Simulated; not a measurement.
# Rb2PtC2 (P-3m1): V_C, q = +3, part 2 of 2

Aim: the structure, spin and electronic states of V_C in Rb2PtC2 (P-3m1) with charge +3. The model is a cell of 40 host atoms with 1 C taken out.

Plane-wave PAW DFT, LDA; relaxation and single points of a defect supercell at fixed charge in a uniform background.

So far: Set-up; Geometry, LDA.

## Step 3: Single point

Level of this step: plane-wave PAW DFT, LDA; single point of a charged defect supercell on the structure relaxed with LDA.

This run also reports how far each state near the gap is spread, and the spin density at the nuclei.

Contents of qp3_M1.point/input.yaml:

```yaml
crystal:
  checkpoint: "../qp3_M1.relax.run"
  host: checkpoint
total_charge: 3
basis:
  ecutwfc: 420
  xc_grid: 2
hamiltonian:
  xc: lda
kpoints:
  mp_grid: { grid: [1, 1, 1], shift: [0.25, 0.25, 0.25] }
magnetization:
  spin_polarized: true
  initial_magnetization: 1
  spin_locking: { lock_magnetization: hard }
scf:
  occupations: { method: fermi_dirac, width: 0.01 }
  max_iter: 100
output:
  forces: true
  eigenvalues: true
  charged_corrections:
    epsilon: [3.67, 3.67, 15.05]
    static_epsilon: [5.92, 5.92, 24.64]
    defect_position: [0.5, 0.5, 0.688972]
  eigenstates: { localisation: true }
  populations: true
  efg: {}
  band_densities: [{ bands: [v1, v1] }, { bands: [c1, c1] }]
  write_density: true
  write_potential: true
  volumetric_format: npy
checkpoint:
  write: "../qp3_M1.point.run"
  compress: false
  write_wavefunctions: false
  write_every: 100000
```

The run is started by

```
$ dft run input.yaml --threads 4 --pin off --max-ram 6594MiB --backend cpu --events-out ev --progress --plain --runs-dir out
```

Numbers of over 12 decimals in the logs are rounded to 6 here.

Log:

```text
[...]
crystal.checkpoint: the structure is that of <dir>, a `relax` run, at its step 7: its result, under lda at a charge of 3 e; 39 atoms read, 0 with a starting moment; no density is read with it (checkpoint.read); crystal.structure_sha256 for this input is
Rb, Pt: output.efg is read without spin–orbit coupling, which moves field gradients at and beside such atoms by some per cent and up to a factor of two; PAW files take it under magnetization.noncollinear and magnetization.spin_orbit
[...]
Crystal: 39 atoms, lattice volume = 972.573 Å³
Basis set: ecut = 420 eV, 19037 PW (Γ), exchange–correlation on 144×144×144 points (8 copies of the dense FFT grid, shifted against one another)
Bands: 212, of which v1, the nominal top of the filled ones, is band 173 counted from 1 (172 counted from 0)
Symmetry: 1 space group operations
[...]
k-points: 1
[...]
Starting moments: Σ|m| = 1 μB on 39 of 39 sites
[...]
SCF iter   1: F=—  HF=-152273.476048 eV  |F-HF|=—  |Δ(HF+E_count)|=         —  Δρ=4.05e-2 (↑4.05e-2 ↓3.98e-2)  dr2=8.29e1  dr2_m=1.89e-2  M=1.000 μB ∫|m|=1.030 μB  β_m=0.30  ethr=3.10e-3  ⟨swp⟩=6.0  Hψ=1595  notcnv=0  defer=25
[...]
SCF iter  23: F=-152352.234092 eV  HF=-152352.234092 eV  |F-HF|=2.44e-9  |Δ(HF+E_count)|=   1.34e-9  Δρ=2.21e-7 (↑1.00e-7 ↓2.21e-7)  dr2=2.85e-9  dr2_m=6.51e-11  M=1.000 μB ∫|m|=1.304 μB  ethr=5.96e-12  ⟨swp⟩=7.0  Hψ=2059  notcnv=0
SCF 1 converged in 23 iterations: F = -152352.234092 eV  dr2 = 2.85e-9
[...]
SCF converged after 23 iterations
[...]
Magnetization: 1.0000 μB (173.0000 up, 172.0000 down)
Absolute magnetization: 1.3027 μB (∫|ρ↑−ρ↓|, with the PAW one-centre terms)
[...]
Per-site moments (μB) at R_I (Å): [(0.000289339, 1.238935), (0.000673505, 1.242883), (0.074440, 0.802285), [... 36 left out ...]
Free energy (F): -152352.234092 eV
[...]
Internal energy: -152352.217065 eV  (E = F + TS)
E sigma→0 (E₀):  -152352.225578 eV
Entropy (-TS):   -0.017027 eV (-0.437 meV/atom)
Fermi energy:    5.957352 (↑ 6.003006, ↓ 5.957332) eV
[...]
--- Forces (eV/Å), atoms counted from 1 ---
  atom   1  Rb    -0.00588890    -0.00472212     0.00221176
  atom   2  Rb    -0.00341740    -0.00434438    -0.00157138
  [... 3 atoms left out ...]
  atom   6  Rb    -0.00624741    -0.00527825     0.00146369
  atom   7  Rb     0.00098818    -0.00690514     0.00046217
  [... 9 atoms left out ...]
  atom  17  Rb    -0.00539046     0.00057604    -0.00093078
  [... 8 atoms left out ...]
  atom  26  Rb     0.00376106    -0.00145538    -0.00086922
  [... 6 atoms left out ...]
  atom  33  Pt     0.00294581     0.00265532    -0.00804833
  atom  34  C     -0.00229428    -0.00040126    -0.00601303
  [... 1 atom left out ...]
  atom  36  Rb     0.00384740     0.00176811    -0.00031925
  atom  37  Rb     0.00804570     0.00044564    -0.00017250
  atom  38  Pt     0.00578979     0.00523905     0.00776728
  atom  39  C     -0.00527291    -0.00325696     0.00486759
  max |Σ_I F_I| component: 2.04e-6 eV/Å
--- PAW observables at the nuclei: V_zz in 10²¹ V/m², potentials from the cell's mean, atoms counted from 1 ---
  [... 10 lines on atoms farther from the defect left out ...]
  atom   6  Rb V_zz =    -5.657759   η = 0.5865   by run symmetry: allowed
            electrostatic potential = -5306.689111 V   contact ρ = 360326.959383 e/Å³   contact ρ_s (e/Å³): all electrons -0.060027, valence -0.059220
  atom   7  Rb V_zz =    -6.086499   η = 0.7787   by run symmetry: allowed
[...]
atom  17  Rb V_zz =    -6.108729   η = 0.7425   by run symmetry: allowed
[...]
atom  26  Rb V_zz =    -5.562475   η = 0.5406   by run symmetry: allowed
[...]
atom  33  Pt V_zz =   -62.223729   η = 0.0440   by run symmetry: allowed
[...]
atom  34  C  V_zz =    -3.724559   η = 0.0181   by run symmetry: allowed
[...]
atom  36  Rb V_zz =    -5.595394   η = 0.6110   by run symmetry: allowed
[...]
atom  37  Rb V_zz =    -6.166005   η = 0.8088   by run symmetry: allowed
[...]
atom  38  Pt V_zz =   +18.148214   η = 0.0645   by run symmetry: allowed
[...]
atom  39  C  V_zz =    -8.206726   η = 0.0368   by run symmetry: allowed
[...]
F Makov-Payne    = n/a  (the rows are of the electrons' constant alone; dft place-levels tells what screens the charge)
[...]
--- Band table (eV) ---
[...]
--- Löwdin populations: 39 sites ---
  site symbol       q [e]    m [muB]
     0     Rb      8.2333    -0.0002
     1     Rb      8.2377    -0.0009
  [... 3 atoms left out ...]
     5     Rb      8.2449    -0.0012
     6     Rb      8.2433    -0.0036
  [... 9 atoms left out ...]
    16     Rb      8.2469    -0.0041
  [... 8 atoms left out ...]
    25     Rb      8.2441    -0.0010
  [... 6 atoms left out ...]
    32     Pt     17.6984    -0.0144
    33      C      4.2606    -0.0124
  [... 1 atom left out ...]
    35     Rb      8.2416    -0.0002
    36     Rb      8.2426    -0.0033
    37     Pt     18.1272    -0.0019
    38      C      4.5814    -0.0891
  spilling = 0.004238 (of n_electrons = 345.000000)
--- Band densities, each state counted as filled ---
  window                                       electrons  max residual (eV)  cut levels
  bands: [v1, v1]                    1.000000 + 1.000000             8.0e-9           0
  bands: [c1, c1]                    1.000000 + 1.000000             1.1e-5           0
```

Run time: 73 s. Hardware: 4 threads of Arm Neoverse V2, shared host; peak memory 2.2 GiB; 4.7 min of CPU time.

Reading the cycles: dr2 is the Hartree energy of the density residual (eV), the measure of convergence; HF is the Harris–Foulkes estimate of the energy, which meets the free energy F at convergence.

From eigenstates.tsv, first k-point; energies on the run's zero. The participation number counts the atoms that a state is spread over, of 39; bands count from 0.

```tsv
spin	band	energy (eV)	occupation	participation	largest share on	share
down	167	5.880	1.00	13.5	Pt3	0.12
down	168	5.899	1.00	10.9	Pt13	0.17
down	169	5.915	0.98	18.9	Pt3	0.09
down	170	5.933	0.92	13.2	Pt13	0.13
down	171	5.950	0.67	14.4	Pt23	0.12
down	172	5.960	0.43	16.7	Pt8	0.11
down	173	6.073	0.00	5.0	C39	0.38
down	174	6.086	0.00	5.0	C39	0.37
down	175	7.511	0.00	3.9	Pt38	0.46
down	176	8.194	0.00	17.3	Pt38	0.16
down	177	8.235	0.00	20.2	Pt38	0.14
up	167	5.807	1.00	12.7	Pt3	0.13
up	168	5.836	1.00	12.5	Pt3	0.15
up	169	5.859	1.00	12.2	Pt23	0.13
up	170	5.862	1.00	15.7	Pt13	0.12
up	171	5.878	1.00	15.9	Pt13	0.12
up	172	5.883	1.00	17.6	Pt8	0.09
up	173	6.120	0.00	4.2	C39	0.41
up	174	6.131	0.00	4.3	C39	0.41
up	175	7.522	0.00	3.9	Pt38	0.46
up	176	8.193	0.00	18.6	Pt38	0.15
up	177	8.225	0.00	21.7	Pt38	0.13
```

Valence electrons by atom (Löwdin), nearest atoms first, with the excess over far atoms of the same element, which can also hold differences between inequivalent host sites (the log counts sites from 0):

```tsv
atom	distance from the centre (Å)	electrons	excess
C39	1.41	4.581	0.046
Pt38	1.96	18.127	0.119
Rb6	3.06	8.245	0.009
Rb36	3.07	8.242	0.005
Rb26	3.07	8.244	0.008
Pt33	3.20	17.698	-0.310
Rb7	3.57	8.243	0.007
Rb17	3.57	8.247	0.011
```

The largest moments in the atoms' spheres: Pt8 0.08, Pt3 0.07, Pt28 0.07, Pt23 0.07, Pt18 0.06, Pt13 0.06 μB.

Contact couplings A = (2/3) μ0 ge μB gN μN ρs / (2S h), for each element's most abundant magnetic isotope:

```tsv
atom	isotope	distance from the centre (Å)	contact spin density (e/Å³)	A (MHz)
Pt3	195Pt	6.12	-0.719	-103.9
Pt23	195Pt	6.12	-0.708	-102.4
Pt28	195Pt	5.56	-0.630	-91.1
Pt8	195Pt	5.56	-0.601	-86.9
Pt13	195Pt	6.12	-0.587	-84.9
Pt18	195Pt	5.55	-0.515	-74.5
Pt33	195Pt	3.20	0.192	27.7
Pt38	195Pt	1.96	0.146	21.1
Rb17	85Rb	3.57	-0.154	-9.9
Rb37	85Rb	3.58	-0.148	-9.5
```

Spin density in the ac plane at fractional y = 0.500, through the centre, with atoms of Pt and C within 0.45 Å of it.

Values in units of 1e-2 e/Å³, 13 rows by 16 columns, each cell a mean:
```
 1.9  0.5  0.0  0.0  0.0  0.0  0.0 -0.6 -0.7 -0.1  0.0  0.0  0.0  0.0  0.2  1.3
 0.1  0.1  0.0  0.0  0.0 -0.1 -0.3 -0.9 -0.9 -0.5 -0.1  0.0  0.0  0.0  0.0  0.1
 1.0  0.4  0.0  0.0  0.0 -0.1 -0.6 -2.1 -2.4 -1.0 -0.2  0.0  0.0  0.0  0.2  0.9
 0.8  0.4  0.1  0.0  0.0  0.0 -0.1 -0.1 -0.1 -0.1 -0.1  0.0  0.0  0.0  0.2  0.8
 0.3  0.1  0.0  0.0  0.0  0.0  0.0  0.0  0.0  0.0  0.0  0.0  0.0  0.0  0.1  0.2
 1.1  0.4  0.0  0.0  0.0  0.0  0.0 -0.1  0.0 -0.1  0.0  0.0  0.0  0.0  0.2  1.2
 2.5  0.4  0.0  0.0  0.0  0.0  0.0 -0.1 -0.1  0.0  0.0  0.0  0.0  0.0  0.1  1.4
 0.5  0.3  0.0  0.0  0.0  0.0  0.0  0.0  0.0  0.0  0.0  0.0  0.0  0.0  0.1  0.5
 0.6  0.2  0.0  0.0  0.0  0.0 -0.1 -0.3 -0.3 -0.1  0.0  0.0  0.0  0.0  0.1  0.5
 0.5  0.4  0.1  0.0  0.0  0.0  0.0  0.0  0.0  0.0  0.0  0.0  0.0  0.0  0.2  0.6
 1.0  0.3  0.0  0.0  0.0  0.0  0.0  0.1  0.2  0.0  0.0  0.0  0.0  0.0  0.2  0.7
 0.1  0.1  0.0  0.0  0.0  0.0 -0.2 -0.2 -0.1 -0.2 -0.1  0.0  0.0  0.0  0.1  0.2
 1.9  0.4  0.0  0.0  0.0 -0.1 -0.2 -0.5 -0.4 -0.3 -0.1  0.0  0.0  0.0  0.2  1.5
```
Columns run along a (10.4 Å), rows up along c (10.3 Å). Atoms in or near the plane, at fractional coordinates: Pt at (0.00, 0.00), C at (0.00, 0.31), C at (0.00, 0.19), Pt at (0.00, 0.50), C at (0.00, 0.81), C at (0.00, 0.69), Pt at (0.50, 0.00), C at (0.50, 0.32), C at (0.50, 0.20), Pt at (0.50, 0.50), C at (0.50, 0.83).

Electrostatic potential energy in the ac plane at fractional y = 0.500, through the centre, with atoms of Pt and C within 0.45 Å of it. With pseudopotentials it is smooth inside the atoms' cores, unlike the true potential.

Ten even steps from '_' (-69 eV) to '@' (10 eV), each cell a mean:
```
__::**@@@@@@@@@@@@@@@@@@**..____--%%@@@@@@@@@@@@@@@@%%==__
==**%%@@@@@@@@@@@@@@@@@@%%**====##@@@@@@@@@@@@@@@@@@@@##++
##%%@@@@@@@@@@@@@@@@@@@@@@##****%%@@@@@@@@@@@@@@@@@@@@@@%%
::**@@@@@@@@@@@@@@@@@@@@%%==..::##@@@@@@@@@@@@@@@@@@@@%%==
__==%%@@@@@@@@@@@@@@@@@@%%++..::##@@@@@@@@@@@@@@@@@@@@##..
==##@@@@@@@@@@@@@@@@@@@@@@%%##%%@@@@@@@@@@@@@@@@@@@@@@%%**
::++@@@@@@@@@@@@@@@@@@@@@@@@@@@@@@@@@@@@@@@@@@@@@@@@@@%%==
__==%%@@@@@@@@@@@@@@@@@@@@@@@@@@@@@@@@@@@@@@@@@@@@@@@@##::
++##@@@@@@@@@@@@@@@@@@@@@@@@@@@@@@@@@@@@@@@@@@@@@@@@@@@@**
##%%@@@@@@@@@@@@@@@@@@@@@@%%####%%@@@@@@@@@@@@@@@@@@@@@@##
..--##@@@@@@@@@@@@@@@@@@##==..::++%%@@@@@@@@@@@@@@@@@@**::
____++@@@@@@@@@@@@@@@@@@++..____::##@@@@@@@@@@@@@@@@%%--__
__..**@@@@@@@@@@@@@@@@@@**::____--%%@@@@@@@@@@@@@@@@%%==__
==**%%@@@@@@@@@@@@@@@@@@%%**====##@@@@@@@@@@@@@@@@@@@@##++
##%%@@@@@@@@@@@@@@@@@@@@@@%%**##%%@@@@@@@@@@@@@@@@@@@@@@%%
::**@@@@@@@@@@@@@@@@@@@@%%++..::##@@@@@@@@@@@@@@@@@@@@%%==
__==%%@@@@@@@@@@@@@@@@@@%%==..::##@@@@@@@@@@@@@@@@@@@@##::
==##@@@@@@@@@@@@@@@@@@@@@@##++**%%@@@@@@@@@@@@@@@@@@@@%%**
::++@@@@@@@@@@@@@@@@@@@@@@++..::##@@@@@@@@@@@@@@@@@@@@%%--
__==%%@@@@@@@@@@@@@@@@@@@@++..::##@@@@@@@@@@@@@@@@@@@@##::
++##@@@@@@@@@@@@@@@@@@@@@@%%**##@@@@@@@@@@@@@@@@@@@@@@@@**
##%%@@@@@@@@@@@@@@@@@@@@@@%%####%%@@@@@@@@@@@@@@@@@@@@@@##
..==##@@@@@@@@@@@@@@@@@@##==..::++%%@@@@@@@@@@@@@@@@%%**::
__..++@@@@@@@@@@@@@@@@@@++..____::##@@@@@@@@@@@@@@@@%%--__
```
Columns run along a (10.4 Å; values clipped at the 3rd and 97th percentile), rows up along c (10.3 Å). Atoms in or near the plane, at fractional coordinates: Pt at (0.00, 0.00), C at (0.00, 0.31), C at (0.00, 0.19), Pt at (0.00, 0.50), C at (0.00, 0.81), C at (0.00, 0.69), Pt at (0.50, 0.00), C at (0.50, 0.32), C at (0.50, 0.20), Pt at (0.50, 0.50), C at (0.50, 0.83).

Valence density in the ac plane at fractional y = 0.500, through the centre, with atoms of Pt and C within 0.45 Å of it. It is the smooth field of the valence electrons, not physical close to the nuclei.

Values in units of 1e0 e/Å³, 13 rows by 16 columns, each cell a mean:
```
5.4 1.1 0.1 0.0 0.0 0.1 0.5 4.2 5.6 1.2 0.1 0.0 0.0 0.1 0.6 4.2
1.2 0.4 0.1 0.0 0.0 0.1 0.2 1.2 1.5 0.4 0.1 0.0 0.0 0.1 0.2 0.9
1.7 0.5 0.1 0.0 0.0 0.0 0.2 1.0 1.4 0.4 0.1 0.0 0.0 0.0 0.3 1.3
1.8 0.5 0.1 0.0 0.0 0.0 0.1 0.2 0.3 0.1 0.0 0.0 0.0 0.0 0.3 1.4
1.4 0.4 0.1 0.1 0.1 0.0 0.1 0.1 0.1 0.1 0.0 0.1 0.1 0.1 0.2 1.1
3.4 0.8 0.1 0.0 0.0 0.1 0.3 2.3 3.1 0.7 0.1 0.0 0.0 0.1 0.4 2.5
9.0 2.0 0.2 0.0 0.0 0.1 0.8 6.8 8.9 1.9 0.1 0.0 0.0 0.1 0.8 6.6
1.9 0.5 0.1 0.0 0.0 0.1 0.3 1.6 2.1 0.5 0.1 0.0 0.0 0.1 0.3 1.4
1.5 0.4 0.1 0.0 0.0 0.0 0.2 1.2 1.6 0.4 0.1 0.0 0.1 0.1 0.2 1.2
2.0 0.5 0.1 0.0 0.0 0.0 0.2 1.4 1.9 0.5 0.1 0.0 0.0 0.0 0.3 1.4
1.7 0.5 0.1 0.0 0.0 0.0 0.2 1.3 1.6 0.4 0.1 0.0 0.0 0.1 0.3 1.3
1.2 0.4 0.1 0.0 0.0 0.0 0.2 0.8 1.1 0.3 0.1 0.0 0.0 0.1 0.2 1.0
7.4 1.5 0.1 0.0 0.0 0.1 0.7 5.6 7.5 1.6 0.1 0.0 0.0 0.1 0.7 5.8
```
Columns run along a (10.4 Å), rows up along c (10.3 Å). Atoms in or near the plane, at fractional coordinates: Pt at (0.00, 0.00), C at (0.00, 0.31), C at (0.00, 0.19), Pt at (0.00, 0.50), C at (0.00, 0.81), C at (0.00, 0.69), Pt at (0.50, 0.00), C at (0.50, 0.32), C at (0.50, 0.20), Pt at (0.50, 0.50), C at (0.50, 0.83).

From the caveats of place-levels on the LDA run of this state at one point at (¼, ¼, ¼), each cut to its opening words:

- charge +3 (1 μB): how wide its charge is, is not read beside other atoms or cores, and a band state would take no correction
- charge +3 (1 μB): a band-filling correction moves a carrier to the host's band edge, which changes its energy by -1.246 eV
- charge +3 (1 μB): flagged: seeded moment not kept

## Step 4: Results

| Property | Result |
| --- | --- |
| charge | +3 |
| total moment | 1.00 μB, locked in the input |
| energy gained in the first finished relaxation of this state as set up | 1.11 eV, from the randomly displaced start |
| largest displacement from the ideal sites | 0.14 Å |
| atoms nearest to the centre | C 1.41, Pt 1.96, Rb 3.06, Rb 3.07, Rb 3.07, Pt 3.20 Å |
| states at the filling edge | filled in part |

At charge +3 the cell relaxes by 1.11 eV from its start (a figure that depends in part on that start) in its first finished relaxation; after the last one (LDA) atoms stand up to 0.14 Å from the ideal sites. place-levels (LDA) holds charge +3 at 1 μB, and puts (+3/+2) at 0.00 eV (with band filling) above the valence top, with a gap of 1.08 eV. The energy fell by 1.111 eV from the randomly displaced start; against the sites as typed, C39 ends farthest off, by 0.14 Å, once the mean shift is taken out. Under LDA at one point at (¼, ¼, ¼), some levels at the filling edge are filled in part, under a smearing of 0.01 eV. Under LDA at one point at (¼, ¼, ¼), the place-levels run that reads this state adds a band-filling term of -1.25 eV, which it does where it finds carriers beyond a band edge of the host. Under LDA the spin or a carrier reads as spread out; as far as it is, those hyperfine couplings shrink as the cell grows and aren't those of a centre alone. Keep in mind: one k-point off the zone centre stands for the whole zone; LDA makes the gap too small and tends to spread out bound carriers; spin–orbit coupling, which can matter with heavy atoms, is left out.

[Logs are printed without paths, hosts, clocks, repeated set-up lines and the standing remarks that a program may print on its own settings, such as how far it seeks lower states.]

[Hosts, paths, dates, database ids (printed as entryN), source tags and the programs' standing remarks are cut or masked in the printed files.]

[A defect's name tells the site on which it was built; relaxed atoms can leave that site.]

[For some hosts the program warned that the k-mesh of the response run may be too coarse for force constants and the static dielectric constant; such warnings are not shown here.]
